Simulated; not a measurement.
## Deformation potentials of WSe2 (P6_3/mmc) by GW

Does the cheap functional get the change of gap under strain right for WSe2 (P6_3/mmc)?

Method: a semilocal functional, HSE06 and G0W0, plane waves, PAW.

The database entry behind the starting cell differs from later determinations by our own check (a about 0.2 % long), so it need not match the best structure at ambient conditions.

### Step 1. The structure

Symmetry: P6_3/mmc, No. 194, hexagonal system. Conventional cell: a = 3.290 Å, b = 3.290 Å, c = 12.970 Å, α = 90.00°, β = 90.00°, γ = 120.00°. Nearest to W lie 6 Se at 2.53 Å. Nearest to Se lie 3 W at 2.53 Å. Farther neighbours and most contacts between anions are not listed.

The start is a cell from the Crystallography Open Database. Spin-orbit coupling is left out unless a step names it.

### Step 2. Unstrained: relaxing the ions

Gaps follow bond lengths, so the structure is brought to rest first.

This step: DFT, PBE, plane waves, PAW; PAW set soft_1.

Input file input.yaml:

```yaml
crystal:
  lattice:
    - [3.29, 0.0, 0.0]
    - [-1.645, 2.8492235785, 0.0]
    - [0.0, 0.0, 12.97]
  atoms:
    - { symbol: W, position: [0.3333333333, 0.6666666667, 0.25] }
    - { symbol: W, position: [0.6666666667, 0.3333333333, 0.75] }
    - { symbol: Se, position: [0.3333333333, 0.6666666667, 0.621] }
    - { symbol: Se, position: [0.6666666667, 0.3333333333, 0.121] }
    - { symbol: Se, position: [0.3333333333, 0.6666666667, 0.879] }
    - { symbol: Se, position: [0.6666666667, 0.3333333333, 0.379] }
kpoints:
  mp_grid: { grid: [9, 9, 2] }
hamiltonian:
  xc: pbe
  pseudopotentials: { kind: paw, paw: { folder: soft_1 } }
scf:
  occupations: { method: fermi_dirac, width: 0.02 }
relax:
  f_tol: 0.01
output:
  write_density: true
  write_potential: true
  elf: true
  volumetric_format: npy
```

The run is started by

```bash
$ dft run input.yaml --threads 3 --pin off --max-ram 92160MiB --backend cuda --events-out ev --progress --plain --runs-dir out --devices 1 --max-vram 13GiB
```

Numbers of over 12 decimals in the logs are rounded to 6 here.

The program printed:

```text
GPUs: using 1 of 1 available (devices: 1).
Engine: dft, x86_64-unknown-linux-gnu
Pseudopotentials: kind: paw
Pseudopotential: W, paw, valence charge 14, recommended cutoff 420 eV (normal), soft_1/W.paw
Pseudopotential: Se, paw, valence charge 16, recommended cutoff 420 eV (normal), soft_1/Se.paw
Functional definition: PBE
  parameter kappa = 0.804
  parameter beta = 0.066725
  exchange = pbe_x(kappa = kappa, mu = beta*pi^2/3)
  correlation = pbe_c(beta = beta)
device memory: the entry about to start is reckoned to put 2.2 GiB on a device that reports 69.3 GiB free (of which the cap on the GPU budget leaves the run 13.0 GiB)
GPU FFT provider: cuFFT
GPU libraries: cuBLAS 13.8.2, cuFFT 12.4.0, cuSOLVER 12.3.4
Crystal: 6 atoms, lattice volume = 121.580 Å³
Basis set: ecut = 420 eV, 2419 PW (Γ), exchange–correlation on 48×48×180 points (8 copies of the dense FFT grid, shifted against one another)
Bands: 56, of which v1, the nominal top of the filled ones, is band 46 counted from 1 (45 counted from 0)
Symmetry: 24 space group operations
Space group: P63/mmc (ITA 194), of the structure as read, at distance tolerance 5.0e-5 Å
k-points: 24 of 162
Non-local potential: W, projectors of the file, l = 0: 3, l = 1: 2, l = 2: 2, l = 3: 1
Non-local potential: Se, projectors of the file, l = 0: 2, l = 1: 2, l = 2: 3, l = 3: 1
PAW form: soft (Blöchl's): semilocal exchange-correlation on the pseudo side does not see the compensation charge
PAW one-centre angular grid: W, 590 points (default); XC on 64 Gauss nodes
PAW one-centre angular grid: Se, 590 points (default); XC on 64 Gauss nodes
Initial density: superposition of atomic densities (chi_scale 0.1, normalization cell, long waves kept (reshape's long-wave potential 0.04 eV rms))
Initial wavefunctions: pseudopotential atomic-orbital guess
GPU buffer pool allocated for 51840 grid points (all kernels)
GPU transforms: local potential and band sums: pruned to the plane-wave sphere, on 24×24×90
Functional: x = pbe(κ = 0.804, μ = 0.219515), c = pbe(β = 0.066725)
SCF iter   1: F=—  HF=-42652.439783 eV  |F-HF|=—  |Δ(HF+E_count)|=         —  Δρ=3.59e-2  dr2=5.38e0  ethr=3.10e-3  ⟨swp⟩=6.8  Hψ=4941  notcnv=0
preconditioner: auto → Resta (q_TF=auto, 2.604 Å⁻¹)  ε∞=6.1  [insulator: Δε(μ)=0.871 eV  Ē_g=8.972 eV  σ=0.020 eV  W_gap=1.00  n_scr=40 (ndim 8)  ℏωp=20.2 eV  f_vac=0.022  D(μ)=0.00/eV (n_scr^D=0)  ε∞_Penn≈6.1]
SCF iter   2: F=—  HF=-42651.664142 eV  |F-HF|=—  |Δ(HF+E_count)|=   7.76e-1  Δρ=2.23e-2  dr2=8.13e-1  ethr=3.10e-3  ⟨swp⟩=2.5  Hψ=1870  notcnv=0  defer=48
SCF iter   3: F=—  HF=-42651.483667 eV  |F-HF|=—  |Δ(HF+E_count)|=   1.80e-1  Δρ=8.65e-3  dr2=2.58e-1  ethr=8.84e-4  ⟨swp⟩=2.1  Hψ=1825  notcnv=0  defer=48
[...]
relax step   1: F+E_penalty+E_count = -42651.44267078 eV  Δ(F+E_penalty+E_count) = +0.000e0 eV  max|allowed force component| = 1.687e-1 eV/Å  Δτ_max = 0.0000 Å  (8 SCF iters, dr2 threshold 2.50e-6 eV, accepted)
[...]
relax step   2: F+E_penalty+E_count = -42651.44008928 eV  Δ(F+E_penalty+E_count) = +2.582e-3 eV  max|allowed force component| = 2.238e-1 eV/Å  Δτ_max = 0.0220 Å  (6 SCF iters, dr2 threshold 1.78e-6 eV, rejected (line search))
[...]
relax step   3: F+E_penalty+E_count = -42651.44580562 eV  Δ(F+E_penalty+E_count) = -3.135e-3 eV  max|allowed force component| = 1.952e-3 eV/Å  Δτ_max = 0.0092 Å  (7 SCF iters, accepted)
device memory: the entry about to start is reckoned to put 2.3 GiB (of the 2.4 GiB reckoned in all, the device holds 0.1 GiB already) on a device that reports 69.2 GiB free (of which the cap on the GPU budget leaves the run 13.0 GiB)
NSCF: frozen V_eff on 24 k-points, pencils in batches of 32, up to order 224
[...]
SCF converged after 7 iterations
Free energy (F): -42651.445806 eV
Harris-Foulkes:  -42651.445806 eV  (|F-HF|=3.35e-9)
Internal energy: -42651.445806 eV  (E = F + TS)
E sigma→0 (E₀):  -42651.445806 eV
Fermi energy:    13.064237 eV
--- Per-component energies (eV) ---
  E_band       = -1718.030891
  E_kinetic    = 1289.231221
  E_local      = -12152.653126  (includes V_loc(G=0)·N_el)
  E_nonlocal   = -1467.554825
  E_hartree    = 6257.657679
  E_xc         = -877.660525
  E_vxc        = -826.944179  (∫ρ·V_xc dr)
  E_paw        = -25675.036559  (= ΣΔE_a)
  E_vpaw       = -1075.425847  (= ΣTr[D̂ρ^β])
  E_aug_tail   = -0.001207  (compensation charges beyond the density's cutoff)
  E_ewald      = -10025.428462
  E_smearing   = -0.000000  (= −TS)
  E_closure    = -0.000000  (closes the sum)
  Σ components = -42651.445806   (vs F -42651.445806, Δ=0.00e0)
--- Forces (eV/Å), atoms counted from 1 ---
  atom   1  W      0.00000000    -0.00000000     0.00000000
  atom   2  W      0.00000000     0.00000000     0.00000000
  atom   3  Se    -0.00000000    -0.00000000    -0.00195190
  atom   4  Se     0.00000000     0.00000000    -0.00195190
  atom   5  Se    -0.00000000    -0.00000000     0.00195190
  atom   6  Se     0.00000000     0.00000000     0.00195190
  max |Σ_I F_I| component: 1.73e-17 eV/Å
--- Band table (eV; the first three rows and the last of 24) ---
  k-point 0: bands = [... 42 lower, 11.1147, 11.4472, 11.5089, 12.5579, 15.2085, 15.2085, 15.2624, 15.2624, ... 6 higher]
  k-point 1: bands = [... 42 lower, 11.0858, 11.0858, 12.3441, 12.3441, 15.2121, 15.2121, 15.2121, 15.2121, ... 6 higher]
  k-point 2: bands = [... 42 lower, 10.9723, 11.4864, 11.6958, 12.2552, 14.6947, 14.8978, 15.0211, 15.0307, ... 6 higher]
  k-point 23: bands = [... 42 lower, 9.8274, 9.8274, 12.2435, 12.2435, 13.9316, 13.9316, 14.9723, 14.9723, ... 6 higher]
--- Relaxed structure (3 steps of the walk, 2 accepted, 0 SCFs on fresh bases) ---
  F+E_penalty+E_count = -42651.44580562 eV   max|allowed force component| = 1.952e-3 eV/Å
  atoms:
    - { symbol: W, position: [0.333333, 0.666667, 0.25] }
    - { symbol: W, position: [0.666667, 0.333333, 0.75] }
    - { symbol: Se, position: [0.333333, 0.666667, 0.620290] }
    - { symbol: Se, position: [0.666667, 0.333333, 0.120290] }
    - { symbol: Se, position: [0.333333, 0.666667, 0.879710] }
    - { symbol: Se, position: [0.666667, 0.333333, 0.379710] }
```

Wall time 5.7 s (1 × NVIDIA H100 80GB HBM3 (shared by 6 runs) with 3 threads of AMD EPYC 7R13 (Zen 3), shared host); peak memory 1 GiB; 4.7 s of CPU time.

Step by step:

| step | energy less that of the first step (eV) | largest force component (eV/Å) |
| --- | --- | --- |
| 1 | 0.0000 | 0.1687 |
| 2 | 0.0026 | 0.2238 |
| 3 | -0.0031 | 0.0020 |

Relaxation step 2 was tried and not accepted.

The run keeps the 24 symmetry operations that it works with, so distortions that break them were not tested.

Final coordinates:

```cif
data_structure
_symmetry_space_group_name_H-M 'P 1'
_symmetry_Int_Tables_number 1
_cell_length_a 3.2900
_cell_length_b 3.2900
_cell_length_c 12.9700
_cell_angle_alpha 90.000
_cell_angle_beta 90.000
_cell_angle_gamma 120.000
_cell_volume 121.58
loop_
_atom_site_label
_atom_site_type_symbol
_atom_site_fract_x
_atom_site_fract_y
_atom_site_fract_z
_atom_site_occupancy
W1 W 0.33333 0.66667 0.25000 1
W2 W 0.66667 0.33333 0.75000 1
Se3 Se 0.33333 0.66667 0.62029 1
Se4 Se 0.66667 0.33333 0.12029 1
Se5 Se 0.33333 0.66667 0.87971 1
Se6 Se 0.66667 0.33333 0.37971 1
```

### Step 3. Unstrained: PBE

Input file input.yaml:

```yaml
crystal:
  lattice:
    - [3.29, 0.0, 0.0]
    - [-1.645, 2.8492235785, 0.0]
    - [0.0, 0.0, 12.97]
  atoms:
    - { symbol: W, position: [0.3333333333, 0.6666666667, 0.25] }
    - { symbol: W, position: [0.6666666667, 0.3333333333, 0.75] }
    - { symbol: Se, position: [0.3333333333, 0.6666666667, 0.6202896908] }
    - { symbol: Se, position: [0.6666666667, 0.3333333333, 0.1202896908] }
    - { symbol: Se, position: [0.3333333333, 0.6666666667, 0.8797103092] }
    - { symbol: Se, position: [0.6666666667, 0.3333333333, 0.3797103092] }
kpoints:
  mp_grid: { grid: [12, 12, 2] }
  band_path:
    path:
      - [0.0, 0.0, 0.0]
      - [0.5, 0.0, 0.0]
      - [0.33333333, 0.33333333, 0.0]
      - [0.0, 0.0, 0.5]
      - [0.5, 0.0, 0.5]
      - [0.33333333, 0.33333333, 0.5]
      - [0.1666666667, 0.1666666667, 0.0]
    npoints: 1
hamiltonian:
  xc: pbe
  pseudopotentials: { kind: paw, paw: { folder: soft_1 } }
scf:
  occupations: { method: fermi_dirac, width: 0.02 }
  n_extra_bands: 6
output:
  eigenvalues: true
  forces: true
  stress: true
```

The program printed:

```text
[...]
GPUs: using 1 of 1 available (devices: 1).
[...]
GPU FFT provider: cuFFT
GPU libraries: cuBLAS 13.8.2, cuFFT 12.4.0, cuSOLVER 12.3.4
Crystal: 6 atoms, lattice volume = 121.580 Å³
Basis set: ecut = 420 eV, 2419 PW (Γ), exchange–correlation on 48×48×180 points (8 copies of the dense FFT grid, shifted against one another)
Bands: 52, of which v1, the nominal top of the filled ones, is band 46 counted from 1 (45 counted from 0)
Symmetry: 24 space group operations
[...]
k-points: 38 of 288
[...]
GPU buffer pool allocated for 51840 grid points (all kernels)
[...]
SCF iter   1: F=—  HF=-42652.446894 eV  |F-HF|=—  |Δ(HF+E_count)|=         —  Δρ=3.59e-2  dr2=5.44e0  ethr=3.10e-3  ⟨swp⟩=6.0  Hψ=6978  notcnv=0
[...]
SCF iter   9: F=-42651.446096 eV  HF=-42651.446096 eV  |F-HF|=5.01e-8  |Δ(HF+E_count)|=   4.02e-6  Δρ=1.03e-5  dr2=7.97e-8  ethr=1.09e-10  ⟨swp⟩=4.1  Hψ=9337  notcnv=0
SCF 1 converged in 9 iterations: F = -42651.446096 eV  dr2 = 7.97e-8
[...]
NSCF: frozen V_eff on 7 k-points
SCF converged after 9 iterations
Free energy (F): -42651.446096 eV
[...]
Internal energy: -42651.446096 eV  (E = F + TS)
E sigma→0 (E₀):  -42651.446096 eV
Fermi energy:    13.022558 eV
[...]
--- Forces (eV/Å), atoms counted from 1 ---
  atom   1  W      0.00000000    -0.00000000     0.00000000
  atom   2  W      0.00000000     0.00000000     0.00000000
  atom   3  Se    -0.00000000    -0.00000000    -0.00164160
  atom   4  Se     0.00000000     0.00000000    -0.00164160
  atom   5  Se     0.00000000    -0.00000000     0.00164160
  atom   6  Se    -0.00000000     0.00000000     0.00164160
  max |Σ_I F_I| component: 2.78e-17 eV/Å
--- Stress (GPa, compression-positive) ---
        2.856605       0.000000       0.000000
       -0.000000       2.856605       0.000000
        0.000000       0.000000       3.018483
  P = ⅓ Tr σ = 2.9106 GPa (29.106 kbar)
--- Band table (eV; the first three rows and the last of 38) ---
  k-point 0: bands = [... 42 lower, 11.1147, 11.4473, 11.5089, 12.5580, 15.2085, 15.2085, 15.2624, 15.2624, ... 2 higher]
  k-point 1: bands = [... 42 lower, 11.0858, 11.0858, 12.3441, 12.3441, 15.2121, 15.2121, 15.2121, 15.2121, ... 2 higher]
  k-point 2: bands = [... 42 lower, 11.0425, 11.4742, 11.7002, 12.3879, 14.9623, 15.0154, 15.0616, 15.1143, ... 2 higher]
  k-point 37: bands = [... 42 lower, 9.8274, 9.8274, 12.2434, 12.2434, 13.9316, 13.9316, 14.9722, 14.9722, ... 2 higher]
```

Elapsed: 5.4 s, on 1 × NVIDIA H100 80GB HBM3 (shared by 6 runs) with 3 threads; peak memory 0.93 GiB.

Reading the cycles: dr2 is the Hartree energy of the density residual (eV), the measure of convergence; HF is the Harris–Foulkes estimate of the energy, which meets the free energy F at convergence.

This step gave:

```yaml
pressure: 2.911 GPa
gap: 0.9650 eV
valence_top_at: Γ
conduction_bottom_at: k = (0.167, 0.167, 0.000)
least_direct_gap: 1.543 eV
```

The gap is indirect, with the least direct gap 0.58 eV higher.

### Step 4. Unstrained: G0W0

G0W0 replaces the xc potential by the self-energy, built once from these orbitals. Only a window of levels is corrected, while the sums run over the empty bands that the input names. This step takes PAW set soft_1 files.

This step: G0W0 on PBE, plane waves, PAW; PAW set soft_1.

input.yaml, the sections that differ from step 3:

```yaml
kpoints:
  mp_grid: { grid: [6, 6, 2] }
scf:
  occupations: { method: fixed }
gw:
  n_empty_bands: 457
  ecut_chi: 140
  qp_bands: [v2, c2]
  qp_kpoints: band_edges
  screening: { model: contour_deformation }
# crystal, hamiltonian: as in step 3
# output: removed
```

The program printed:

```text
GPUs: using 1 of 1 available (devices: 1).
[...]
GPU FFT provider: cuFFT
GPU libraries: cuBLAS 13.8.2, cuFFT 12.4.0, cuSOLVER 12.3.4
Crystal: 6 atoms, lattice volume = 121.580 Å³
Basis set: ecut = 420 eV, 2419 PW (Γ)
Bands: 56, of which v1, the nominal top of the filled ones, is band 46 counted from 1 (45 counted from 0)
Symmetry: 24 space group operations
[...]
k-points: 14 of 72
[...]
GPU buffer pool allocated for 51840 grid points (all kernels)
[...]
SCF iter   1: F=—  HF=-42652.443794 eV  |F-HF|=—  |Δ(HF+E_count)|=         —  Δρ=3.58e-2  dr2=5.43e0  ethr=3.10e-3  ⟨swp⟩=4.9  Hψ=2421  notcnv=0  defer=78
[...]
SCF iter   9: F=-42651.443234 eV  HF=-42651.443234 eV  |F-HF|=3.20e-8  |Δ(HF+E_count)|=   3.25e-6  Δρ=9.20e-6  dr2=6.91e-8  ethr=1.09e-10  ⟨swp⟩=9.1  Hψ=2956  notcnv=0
SCF 1 converged in 9 iterations: F = -42651.443234 eV  dr2 = 6.91e-8
[...]
G₀W₀ screening: q 1/14
[... further progress lines ...]
SCF converged after 9 iterations
Free energy (F): -42651.443234 eV
[...]
Internal energy: -42651.443234 eV  (E = F + TS)
E sigma→0 (E₀):  -42651.443234 eV
Fermi energy:    12.557497 eV
[...]
--- Band table (eV; the first three rows and the last of 14) ---
  k-point 0: bands = [... 42 lower, 11.1147, 11.4470, 11.5086, 12.5575, 15.2087, 15.2087, 15.2626, 15.2626, ... 6 higher]
  k-point 1: bands = [... 42 lower, 11.0858, 11.0858, 12.3437, 12.3437, 15.2123, 15.2123, 15.2123, 15.2123, ... 6 higher]
  k-point 2: bands = [... 42 lower, 10.7411, 11.4766, 11.5137, 11.8971, 14.2059, 14.7549, 14.8128, 14.8787, ... 6 higher]
  k-point 13: bands = [... 42 lower, 9.8273, 9.8273, 12.2452, 12.2452, 13.9318, 13.9318, 14.9725, 14.9725, ... 6 higher]
--- G₀W₀: contour deformation, 7 samples at zero and on the imaginary axis and 1 off it, 72 q-points, 457 empty bands' worth ---
  eigenvalues of the whole cell's RPA ε∞ on this k-mesh (on a slab, of 1 + 4πα/V) = 7.2736, 15.3112, 15.3112; static W/v taken at q = 0 is 0.068914
  bands read: the sum over 503 bands ends inside a degenerate multiplet in 9 slots, whose members it reads at an even weight; the widest, k=1: bands 501 to 504 (counted from 1) at 3/4 each
  gw.qp_kpoints: band_edges: 10 of 14 stored k-points solved, in 1 pass; an edge of the gap read off the rows below is read off those points alone
    valence top: of the k-points left out ik 7 came nearest to being solved in a further pass, in band 45 (counted from 1, as in the quasiparticle table): it holds the edge there only if its correction is more favourable than any solved in that band by at least 1.226 eV; those differ by 0.301 eV
    conduction bottom: of the k-points left out ik 4 came nearest to being solved in a further pass, in band 47 (counted from 1, as in the quasiparticle table): it holds the edge there only if its correction is more favourable than any solved in that band by at least 0.584 eV; those differ by 0.106 eV
    ik  band        ε_KS         Σx   Σc(E_QP)       V_xc       Z   E_QP_lin       E_QP  E_QP is
     0    45     11.5086   -18.1555     1.6439   -15.9552  0.7682    10.9468    10.9522  root
     0    46     12.5575   -19.3804     0.4021   -18.7562  0.7523    12.3348    12.3353  root
     0    47     15.2087   -13.8918    -4.1646   -18.2256  0.7551    15.3784    15.3779  root
     0    48     15.2087   -13.8918    -4.1646   -18.2256  0.7551    15.3784    15.3779  root
     1    45     12.3437   -19.0830     0.6426   -18.1632  0.7544    12.0655    12.0664  root
     1    46     12.3437   -19.0830     0.6426   -18.1632  0.7544    12.0655    12.0664  root
     1    47     15.2123   -13.8538    -4.1470   -18.1583  0.7538    15.3703    15.3699  root
     1    48     15.2123   -13.8538    -4.1470   -18.1583  0.7538    15.3703    15.3699  root
[...]
13    45     12.2452   -18.3434     0.3980   -17.6901  0.7519    11.9891    11.9898  root
    13    46     12.2452   -18.3434     0.3980   -17.6901  0.7519    11.9891    11.9898  root
    13    47     13.9318   -15.5653    -3.9555   -19.6979  0.7448    14.1095    14.1090  root
    13    48     13.9318   -15.5653    -3.9555   -19.6979  0.7448    14.1095    14.1090  root
```

Elapsed: 24 s, on 1 × NVIDIA H100 80GB HBM3 (shared by 6 runs) with 3 threads; peak memory 1.9 GiB.

Numbers from this step:

| Quantity | Value |
| --- | --- |
| bands summed | 503 |
| RPA ε∞ on this mesh (eigenvalues) | 7.274, 15.31, 15.31 |
| plane waves in the screening matrix | 463 |
| q-points in the mesh | 72 |
| G0W0 gap on the mesh | 1.260 eV |
| k of the valence top | 0, 0, 0 |
| k of the conduction bottom | 0.1667, 0.1667, 0 |
| starting gap on the mesh | 0.9664 eV |
| Z at the valence top | 0.7523 |
| Z at the conduction bottom | 0.7639 |
| least direct G0W0 gap on the computed points | 1.959 eV |

The gap on the mesh goes from 0.97 eV to 1.26 eV, a correction of +0.29 eV. Between the two edge states, bare exchange in place of the xc potential would open the gap by 4.34 eV, and correlation takes back 4.04 eV.

(Continued in part 2 of 4.)

[Paths, hosts, dates, memory and timing lines, banners, echoed tables and standing remarks are left out of the program output.]

[Logs are printed without paths, hosts, clocks, repeated set-up lines and the standing remarks that a program may print on its own settings, such as how far it seeks lower states.]

[Runs of the session that timed out or met a known fault of the program may be left out.]

[Cells called generated may have been cut or substituted from an entry of the Crystallography Open Database or the Materials Project.]

[Hosts, paths, dates, database ids (printed as entryN), source tags and the programs' standing remarks are cut or masked in the printed files.]
